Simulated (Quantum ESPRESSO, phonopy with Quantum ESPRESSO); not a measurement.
# KF (Carobbiite): linear response and finite displacements, part 2 of 4

Aim: phonons of KF (Carobbiite) by perturbation theory and by displaced supercells.

Quantum ESPRESSO 7.5; DFT PBE, scalar-relativistic, plane waves, GBRV ultrasoft pseudopotentials.

So far. Step 2 (A first look): A gap of 6.2 eV opens on this mesh, so the crystal is taken as an insulator; the start stands at 1.1 GPa. Step 4 (Ground state): The cell stands at 0.098 GPa, close enough for phonons. The relaxed cell has a = 5.398 Å (conventional setting).

### 5. Linear response on the mesh

Linear response treats each wavevector in the unit cell, with no supercell; the 2×2×2 mesh fixes the range of the force constants to be had.

Contents of ph.in:

```
phonons
 &inputph
    prefix='x',
    outdir='./tmp',
    fildyn='x.dyn',
    tr2_ph=1.0d-18,
    epsil=.true.,
    ldisp=.true.,
    nq1=2,
    nq2=2,
    nq3=2,
 /
```

Run with:

```
$ OMP_NUM_THREADS=1 mpirun -n 2 ph.x -nk 2 -in ph.in > ph.out
```

Numbers of over 12 decimals in the logs are rounded to 6 here.

Output:

```text
[banners, grids, parts of the stress and lines that vanish by symmetry left out]
[banner, memory and clock lines left out]
Program PHONON v.7.5

     ./tmp/x.save/

     IMPORTANT: XC functional enforced from input :
     Exchange-correlation= PBE
                           (   1   4   3   4   0   0   0)
     Any further DFT definition will be discarded
     Please, verify this is what you really want

     G-vector sticks info

     Reading collected, re-writing distributed wavefunctions in ./tmp/

     Dynamical matrices for ( 2, 2, 2)  uniform grid of q-points
     (   3 q-points):
       N         xq(1)         xq(2)         xq(3)
       1   0.000000000   0.000000000   0.000000000
       2   0.500000000  -0.500000000   0.500000000
       3   0.000000000  -1.000000000   0.000000000

     Number and degeneracy of irreps per q-point
       N         xq(1)         xq(2)         xq(3)   N irreps
       1   0.000000000   0.000000000   0.000000000       2
        3   3
       2   0.500000000  -0.500000000   0.500000000       4
        1   2   1   2
       3   0.000000000  -1.000000000   0.000000000       4
        1   1   2   2

     Calculation of q =    0.0000000   0.0000000   0.0000000

     phonons

     bravais-lattice index     =            2
     lattice parameter (alat)  =      10.2011  a.u.
     unit-cell volume          =     265.3854 (a.u.)^3
     number of atoms/cell      =            2
     number of atomic types    =            2
     kinetic-energy cut-off    =      45.0000  Ry
     charge density cut-off    =     270.0000  Ry
     convergence threshold     =      1.0E-18
     beta                      =       0.7000
     number of iterations used =            4
     Exchange-correlation= PBE
                           (   1   4   3   4   0   0   0)

     celldm(1)=   10.20107  celldm(2)=    0.00000  celldm(3)=    0.00000
     celldm(4)=    0.00000  celldm(5)=    0.00000  celldm(6)=    0.00000

     crystal axes: (cart. coord. in units of alat)
               a(1) = ( -0.5000  0.0000  0.5000 )
               a(2) = (  0.0000  0.5000  0.5000 )
               a(3) = ( -0.5000  0.5000  0.0000 )

     reciprocal axes: (cart. coord. in units 2 pi/alat)
               b(1) = ( -1.0000 -1.0000  1.0000 )
               b(2) = (  1.0000  1.0000  1.0000 )
               b(3) = ( -1.0000  1.0000 -1.0000 )

     Atoms inside the unit cell:

     Cartesian axes

     site n.  atom      mass           positions (alat units)
        1  K      39.0983   tau(    1) = (    0.00000    0.00000    0.00000  )
        2  F      18.9984   tau(    2) = (   -0.50000    0.50000    0.50000  )

     Computing dynamical matrix for
                    q = (   0.0000000   0.0000000   0.0000000 )

     49 Sym.Ops. (with q -> -q+G )

     G cutoff =  711.6975  (  19795 G-vectors)     FFT grid: ( 40, 40, 40)
     G cutoff =  474.4650  (  10849 G-vectors)  smooth grid: ( 32, 32, 32)
     number of k points=    16

     PseudoPot. # 1 for K  read from file:
     ./pseudo/K.upf
     Pseudo is Ultrasoft + core correction, Zval =  9.0

     PseudoPot. # 2 for F  read from file:
     ./pseudo/F.upf
     Pseudo is Ultrasoft, Zval =  7.0

     Mode symmetry, O_h (m-3m)  point group:

     Electric field:
     Dielectric constant
     Born effective charges in two ways

     Atomic displacements:
     There are    2 irreducible representations

     Representation     1      3 modes -  To be done

     Representation     2      3 modes -  To be done

     Alpha used in Ewald sum =   2.7000

     Electric Fields Calculation

      thresh= 1.000E-02 alpha_mix =  0.700 |ddv_scf|^2 =  2.290E-08

      [... iterations left out ...]
      thresh= 2.040E-10 alpha_mix =  0.700 |ddv_scf|^2 =  6.059E-20

     End of electric fields calculation

          Dielectric constant in cartesian axis

          (       1.959785452      -0.000000000      -0.000000000 )
          (      -0.000000000       1.959785452       0.000000000 )
          (      -0.000000000       0.000000000       1.959785452 )

          Effective charges (d Force / dE) in cartesian axis without acoustic sum rule applied (asr)

           atom    1  K     Mean Z*:        1.12760
      Ex  (        1.12760       -0.00000       -0.00000 )
      Ey  (       -0.00000        1.12760        0.00000 )
      Ez  (       -0.00000        0.00000        1.12760 )
           atom    2  F     Mean Z*:       -1.13195
      Ex  (       -1.13195        0.00000       -0.00000 )
      Ey  (        0.00000       -1.13195        0.00000 )
      Ez  (        0.00000       -0.00000       -1.13195 )

          Effective charges Sum: Mean:       -0.00435
             -0.00435       -0.00000       -0.00000
             -0.00000       -0.00435        0.00000
             -0.00000        0.00000       -0.00435

          Effective charges (d Force / dE) in cartesian axis with asr applied:
           atom    1  K     Mean Z*:        1.12978
      E*x (        1.12978       -0.00000       -0.00000 )
      E*y (       -0.00000        1.12978        0.00000 )
      E*z (       -0.00000        0.00000        1.12978 )
           atom    2  F     Mean Z*:       -1.12978
      E*x (       -1.12978        0.00000        0.00000 )
      E*y (        0.00000       -1.12978       -0.00000 )
      E*z (        0.00000       -0.00000       -1.12978 )

     Representation #   1 modes #   1   2   3

     Self-consistent Calculation

      thresh= 1.000E-02 alpha_mix =  0.700 |ddv_scf|^2 =  8.635E-07

      [... iterations left out ...]
      thresh= 3.360E-10 alpha_mix =  0.700 |ddv_scf|^2 =  3.569E-20

     End of self-consistent calculation

     Convergence has been achieved

     Representation #   2 modes #   4   5   6

     Self-consistent Calculation

      thresh= 1.000E-02 alpha_mix =  0.700 |ddv_scf|^2 =  8.459E-07

      [... iterations left out ...]
      thresh= 1.457E-10 alpha_mix =  0.700 |ddv_scf|^2 =  1.321E-19

     End of self-consistent calculation

     Convergence has been achieved

     Number of q in the star =    1
     List of q in the star:
          1   0.000000000   0.000000000   0.000000000

          Dielectric constant in cartesian axis

          (       1.959785452      -0.000000000      -0.000000000 )
          (      -0.000000000       1.959785452       0.000000000 )
          (      -0.000000000       0.000000000       1.959785452 )

          Effective charges (d Force / dE) in cartesian axis without acoustic sum rule applied (asr)

           atom    1  K     Mean Z*:        1.12760
      Ex  (        1.12760       -0.00000       -0.00000 )
      Ey  (       -0.00000        1.12760        0.00000 )
      Ez  (       -0.00000        0.00000        1.12760 )
           atom    2  F     Mean Z*:       -1.13195
      Ex  (       -1.13195        0.00000       -0.00000 )
      Ey  (        0.00000       -1.13195        0.00000 )
      Ez  (        0.00000       -0.00000       -1.13195 )

          Effective charges Sum: Mean:       -0.00435
             -0.00435       -0.00000       -0.00000
             -0.00000       -0.00435        0.00000
             -0.00000        0.00000       -0.00435

          Effective charges (d Force / dE) in cartesian axis with asr applied:
           atom    1  K     Mean Z*:        1.12978
      E*x (        1.12978       -0.00000       -0.00000 )
      E*y (       -0.00000        1.12978        0.00000 )
      E*z (       -0.00000        0.00000        1.12978 )
           atom    2  F     Mean Z*:       -1.12978
      E*x (       -1.12978        0.00000        0.00000 )
      E*y (        0.00000       -1.12978       -0.00000 )
      E*z (        0.00000       -0.00000       -1.12978 )

          Effective charges (d P / du) in cartesian axis

           atom      1K
      Px  (        1.12759       -0.00000        0.00000 )
      Py  (        0.00000        1.12759        0.00000 )
      Pz  (       -0.00000        0.00000        1.12759 )
           atom      2F
      Px  (       -1.13195       -0.00000       -0.00000 )
      Py  (       -0.00000       -1.13195        0.00000 )
      Pz  (       -0.00000        0.00000       -1.13195 )

     Diagonalizing the dynamical matrix

     q = (    0.000000000   0.000000000   0.000000000 )

 **************************************************************************
     freq (    1) =      -0.090390 [THz] =      -3.015086 [cm-1]
     freq (    2) =      -0.090390 [THz] =      -3.015086 [cm-1]
     freq (    3) =      -0.090390 [THz] =      -3.015086 [cm-1]
     freq (    4) =       5.108629 [THz] =     170.405512 [cm-1]
     freq (    5) =       5.108629 [THz] =     170.405512 [cm-1]
     freq (    6) =       5.108629 [THz] =     170.405512 [cm-1]
 **************************************************************************

     Mode symmetry, O_h (m-3m)  point group:

     freq (   1-   3) =         -3.0  [cm-1]   --> T_1u G_15  G_4- I
     freq (   4-   6) =        170.4  [cm-1]   --> T_1u G_15  G_4- I

     Calculation of q =    0.5000000  -0.5000000   0.5000000
     [... set-up and bands at k+q left out ...]

     Mode symmetry, D_3d (-3m)  point group:

     Atomic displacements:
     There are    4 irreducible representations

     Representation     1      1 modes -  To be done

     Representation     2      2 modes -  To be done

     Representation     3      1 modes -  To be done

     Representation     4      2 modes -  To be done

     Message from routine init_vloc:
     Interpolation table for Vloc re-allocated

     Alpha used in Ewald sum =   2.7000

     Representation #   1 mode #   1

     Self-consistent Calculation

      thresh= 1.000E-02 alpha_mix =  0.700 |ddv_scf|^2 =  3.971E-05

      [... iterations left out ...]
      thresh= 3.090E-10 alpha_mix =  0.700 |ddv_scf|^2 =  3.743E-19

     End of self-consistent calculation

     Convergence has been achieved

     Representation #   2 modes #   2   3

     Self-consistent Calculation

[...]
[... iterations left out ...]
[...]
End of self-consistent calculation

     Convergence has been achieved

     Representation #   3 mode #   4

     Self-consistent Calculation

[...]
[... iterations left out ...]
[...]
End of self-consistent calculation

     Convergence has been achieved

     Representation #   4 modes #   5   6

     Self-consistent Calculation

[...]
[... iterations left out ...]
[...]
End of self-consistent calculation

     Convergence has been achieved

     Number of q in the star =    4
     List of q in the star:
          1   0.500000000  -0.500000000   0.500000000
          2   0.500000000   0.500000000  -0.500000000
          3  -0.500000000  -0.500000000  -0.500000000
          4   0.500000000  -0.500000000  -0.500000000

     Diagonalizing the dynamical matrix

     q = (    0.500000000  -0.500000000   0.500000000 )

 **************************************************************************
     freq (    1) =       3.194043 [THz] =     106.541792 [cm-1]
     freq (    2) =       3.194043 [THz] =     106.541792 [cm-1]
     freq (    3) =       4.772838 [THz] =     159.204728 [cm-1]
     freq (    4) =       4.772838 [THz] =     159.204728 [cm-1]
     freq (    5) =       5.684502 [THz] =     189.614584 [cm-1]
     freq (    6) =       7.483961 [THz] =     249.638057 [cm-1]
 **************************************************************************

     Mode symmetry, D_3d (-3m)  point group:

     freq (   1-   2) =        106.5  [cm-1]   --> E_u  L_3'
     freq (   3-   4) =        159.2  [cm-1]   --> E_g  L_3
     freq (   5-   5) =        189.6  [cm-1]   --> A_2u L_2'
     freq (   6-   6) =        249.6  [cm-1]   --> A_1g L_1

     Calculation of q =    0.0000000  -1.0000000   0.0000000
     [... set-up and bands at k+q left out ...]

     Mode symmetry, D_4h(4/mmm) point group:

     Atomic displacements:
     There are    4 irreducible representations

     Representation     1      1 modes -  To be done

     Representation     2      1 modes -  To be done

     Representation     3      2 modes -  To be done

     Representation     4      2 modes -  To be done

     Alpha used in Ewald sum =   2.7000

     Representation #   1 mode #   1

     Self-consistent Calculation

[...]
[... iterations left out ...]
[...]
End of self-consistent calculation

     Convergence has been achieved

     Representation #   2 mode #   2

     Self-consistent Calculation

[...]
[... iterations left out ...]
[...]
End of self-consistent calculation

     Convergence has been achieved

     Representation #   3 modes #   3   4

     Self-consistent Calculation

      thresh= 1.000E-02 alpha_mix =  0.700 |ddv_scf|^2 =  2.722E-06

      [... iterations left out ...]
      thresh= 7.550E-10 alpha_mix =  0.700 |ddv_scf|^2 =  1.492E-19

     End of self-consistent calculation

     Convergence has been achieved

     Representation #   4 modes #   5   6

     Self-consistent Calculation

      thresh= 1.000E-02 alpha_mix =  0.700 |ddv_scf|^2 =  2.994E-06

      [... iterations left out ...]
      thresh= 1.086E-10 alpha_mix =  0.700 |ddv_scf|^2 =  2.001E-21

     End of self-consistent calculation

     Convergence has been achieved

     Number of q in the star =    3
     List of q in the star:
          1   0.000000000  -1.000000000   0.000000000
          2  -1.000000000   0.000000000   0.000000000
          3   0.000000000   0.000000000   1.000000000

     Diagonalizing the dynamical matrix

     q = (    0.000000000  -1.000000000   0.000000000 )

 **************************************************************************
     freq (    1) =       2.709249 [THz] =      90.370814 [cm-1]
     freq (    2) =       2.709249 [THz] =      90.370814 [cm-1]
     freq (    3) =       4.949316 [THz] =     165.091398 [cm-1]
     freq (    4) =       5.350316 [THz] =     178.467342 [cm-1]
     freq (    5) =       5.350316 [THz] =     178.467342 [cm-1]
     freq (    6) =       5.892087 [THz] =     196.538869 [cm-1]
 **************************************************************************

     Mode symmetry, D_4h(4/mmm) point group:

     freq (   1-   2) =         90.4  [cm-1]   --> E_u  X_5' M_5'
     freq (   3-   3) =        165.1  [cm-1]   --> A_2u X_4' M_4'
     freq (   4-   5) =        178.5  [cm-1]   --> E_u  X_5' M_5'
     freq (   6-   6) =        196.5  [cm-1]   --> A_2u X_4' M_4'
```

Elapsed: 1.8 min, on 2 MPI ranks of Arm Neoverse V2, shared host; 3.7 min of CPU time.

This step gave:

| Quantity | Value |
| --- | --- |
| miss of the charge sum rule | 0.004350 e |
| largest acoustic frequency at the zone centre before the sum rule | -3.02 cm⁻¹ |
| highest optical zone-centre mode (no LO-TO term) | 170.4 cm⁻¹ |
| lowest optical zone-centre mode | 170.4 cm⁻¹ |
| mean high-frequency dielectric constant | 1.960 |
| largest Born charge in size (third of the trace) | 1.132 e |
| lowest mode on the q mesh (acoustic ones at the zone centre apart) | 90.37 cm⁻¹ |

Frequencies (cm⁻¹) at each irreducible wavevector; negative means imaginary. Frequencies by wavevector:

| q (fractions) | star | mode 1 | mode 2 | mode 3 | mode 4 | mode 5 | mode 6 |
| --- | --- | --- | --- | --- | --- | --- | --- |
| 0 0 0 | 1 | -3.02 | -3.02 | -3.02 | 170.4 | 170.4 | 170.4 |
| 0 0 -0.5 | 4 | 106.5 | 106.5 | 159.2 | 159.2 | 189.6 | 249.6 |
| 0 -0.5 -0.5 | 3 | 90.37 | 90.37 | 165.1 | 178.5 | 178.5 | 196.5 |

Born charge (rows field, columns displacement), before the sum rule (e), principal values of the symmetric part by kind of site:

| atom | atoms with these values | low | middle | high | mean |
| --- | --- | --- | --- | --- | --- |
| K1 | 1 | 1.13 | 1.13 | 1.13 | 1.13 |
| F2 | 1 | -1.13 | -1.13 | -1.13 | -1.13 |

In full for F2:

```
-1.13  0.00  0.00
 0.00 -1.13  0.00
 0.00  0.00 -1.13
```

High-frequency dielectric tensor:

```
1.96 0.00 0.00
0.00 1.96 0.00
0.00 0.00 1.96
```

The acoustic modes at Γ come out as far as 3.0 cm⁻¹ from zero, where they should vanish, a small numerical error; the Born charges miss their sum rule by 0.0044 e, which is good.

### 6. Fourier transform to real space

The dynamical matrices of the mesh are Fourier-transformed to force constants in real space, after the long-range dipole part is taken out.

Contents of q2r.in:

```
 &input
    fildyn='x.dyn',
    zasr='crystal',
    flfrc='x.fc',
 /
```

Run with:

```
$ q2r.x < q2r.in > q2r.out
```

Output:

```text
[banners, grids, parts of the stress and lines that vanish by symmetry left out]
[banner, memory and clock lines left out]
Program Q2R v.7.5

  reading grid info from file x.dyn0

  reading force constants from file x.dyn1
 macroscopic fields = T
   1.95979  -0.00000  -0.00000
  -0.00000   1.95979   0.00000
[...]
na=            1
[...]
na=            2
[...]
0.00000  -1.13195   0.00000
   0.00000  -0.00000  -1.13195
  Norm of the difference between old and new effective charges:    0.00532481
  alpha Ewald:    2.635917
  nqs=            1
 q=   0.00000000  0.00000000  0.00000000
  reading force constants from file x.dyn2
  alpha Ewald:    2.635917
  nqs=            4
 q=   0.50000000 -0.50000000  0.50000000
[...]
reading force constants from file x.dyn3
  alpha Ewald:    2.635917
  nqs=            3
[...]
q=  -1.00000000  0.00000000  0.00000000
 q=   0.00000000  0.00000000  1.00000000

      q-space grid ok, #points =    8

      fft-check success (sum of imaginary terms < 10^-12)
```

Elapsed: 0.48 s, on 1 thread.

### 7. Interpolated phonon bands

From the force constants any wavevector is cheap; points of the mesh come back as solved, but for the sum rule and, in polar crystals, the LO-TO term at Γ; the rest is interpolation.

Contents of matdyn.in:

```
 &input
    asr='crystal',
    flfrc='x.fc',
    flfrq='x.freq',
    flvec='x.modes',
    q_in_band_form=.true.,
    q_in_cryst_coord=.true.,
 /
8
  0.0000000   0.0000000   0.0000000  12  ! GAMMA
  0.0000000   0.5000000   0.5000000  12  ! X
  0.0000000   0.6250000   0.3750000   1  ! U
 -0.3750000   0.3750000  -0.0000000  12  ! K
  0.0000000   0.0000000   0.0000000  12  ! GAMMA
  0.0000000   0.5000000   0.0000000  12  ! L
 -0.2500000   0.5000000   0.2500000  12  ! W
  0.0000000   0.5000000   0.5000000   1  ! X
```

Run with:

```
$ matdyn.x -in matdyn.in > matdyn.out
```

Output:

```text
[banner, memory and clock lines left out]
Program MATDYN v.7.5

 mass for atomic type   1 not given; uses mass from file x.fc
 mass for atomic type   2 not given; uses mass from file x.fc
 Norm of the difference between old and new effective charges:    9.228e-17

 Norm of the difference between old and new force-constants:   1.25966e-05
```

It took 0.53 s on 1 thread.

This step gave:

* lowest frequency on the path: 0 cm⁻¹

Matdyn.x, sum rule crystal. The phonon branches at the labelled points (cm⁻¹):

| point | branch 1 | branch 2 | branch 3 | branch 4 | branch 5 | branch 6 |
| --- | --- | --- | --- | --- | --- | --- |
| Γ | 0 | 0 | 0 | 170 | 170 | 305 |
| halfway | 70 | 70 | 132 | 179 | 179 | 255 |
| X | 90 | 90 | 165 | 178 | 178 | 196 |
| halfway | 92 | 107 | 161 | 176 | 182 | 196 |
| U | 97 | 139 | 149 | 169 | 191 | 194 |
| jump to K | 97 | 139 | 149 | 169 | 191 | 194 |
| halfway | 84 | 91 | 132 | 154 | 184 | 268 |
| Γ | 0 | 0 | 0 | 170 | 170 | 305 |
| halfway | 74 | 74 | 118 | 166 | 166 | 286 |
| L | 106 | 106 | 159 | 159 | 190 | 250 |
| halfway | 107 | 120 | 164 | 168 | 179 | 223 |
| W | 128 | 134 | 134 | 171 | 190 | 190 |
| halfway | 105 | 109 | 157 | 176 | 183 | 195 |
| X | 90 | 90 | 165 | 178 | 178 | 196 |

The phonon branches as a text plot (rows in cm⁻¹):

```
    298 |***                       ********
    286 |   **                    *        ***
    273 |     *                 **            *
    260 |      *               *               **
    247 |                                        ****
    235 |       *             *                      *
    222 |        *           *                        *
    209 |         *         *                          *
    197 |          ***********                          ** ******
    184 |     ************    *****              ****************
    171 |*****     *** ***         **********  **    **********
    159 |        **   *** ***** ***          ***********     ****
    146 |       *        ***  **              *         **  *
    133 |      *         *  *   *            *          ****
    121 |     *         *    *   *          *        *****  *
    108 |              *    ***                 ********     **
     95 |    *      ********   ** *        *  **              ***
     82 |       ****            **        *  *
     70 |   *  *                 ***        *
     57 |    **                   *      ***
     44 |  **                      **   **
     32 |  *                        *** *
     19 | *                          **
      6 |*                             *
         Γ           X  U|K            Γ         L        W     X
```

All branches are real along the path.

(Continued in part 3 of 4.)

[Host names and launcher messages were left out of these logs when they were recorded.]

[Logs are printed without paths, hosts, clocks, repeated set-up lines and the standing remarks that a program may print on its own settings, such as how far it seeks lower states.]

[Hosts, paths, dates, database ids (printed as entryN), source tags and the programs' standing remarks are cut or masked in the printed files.]
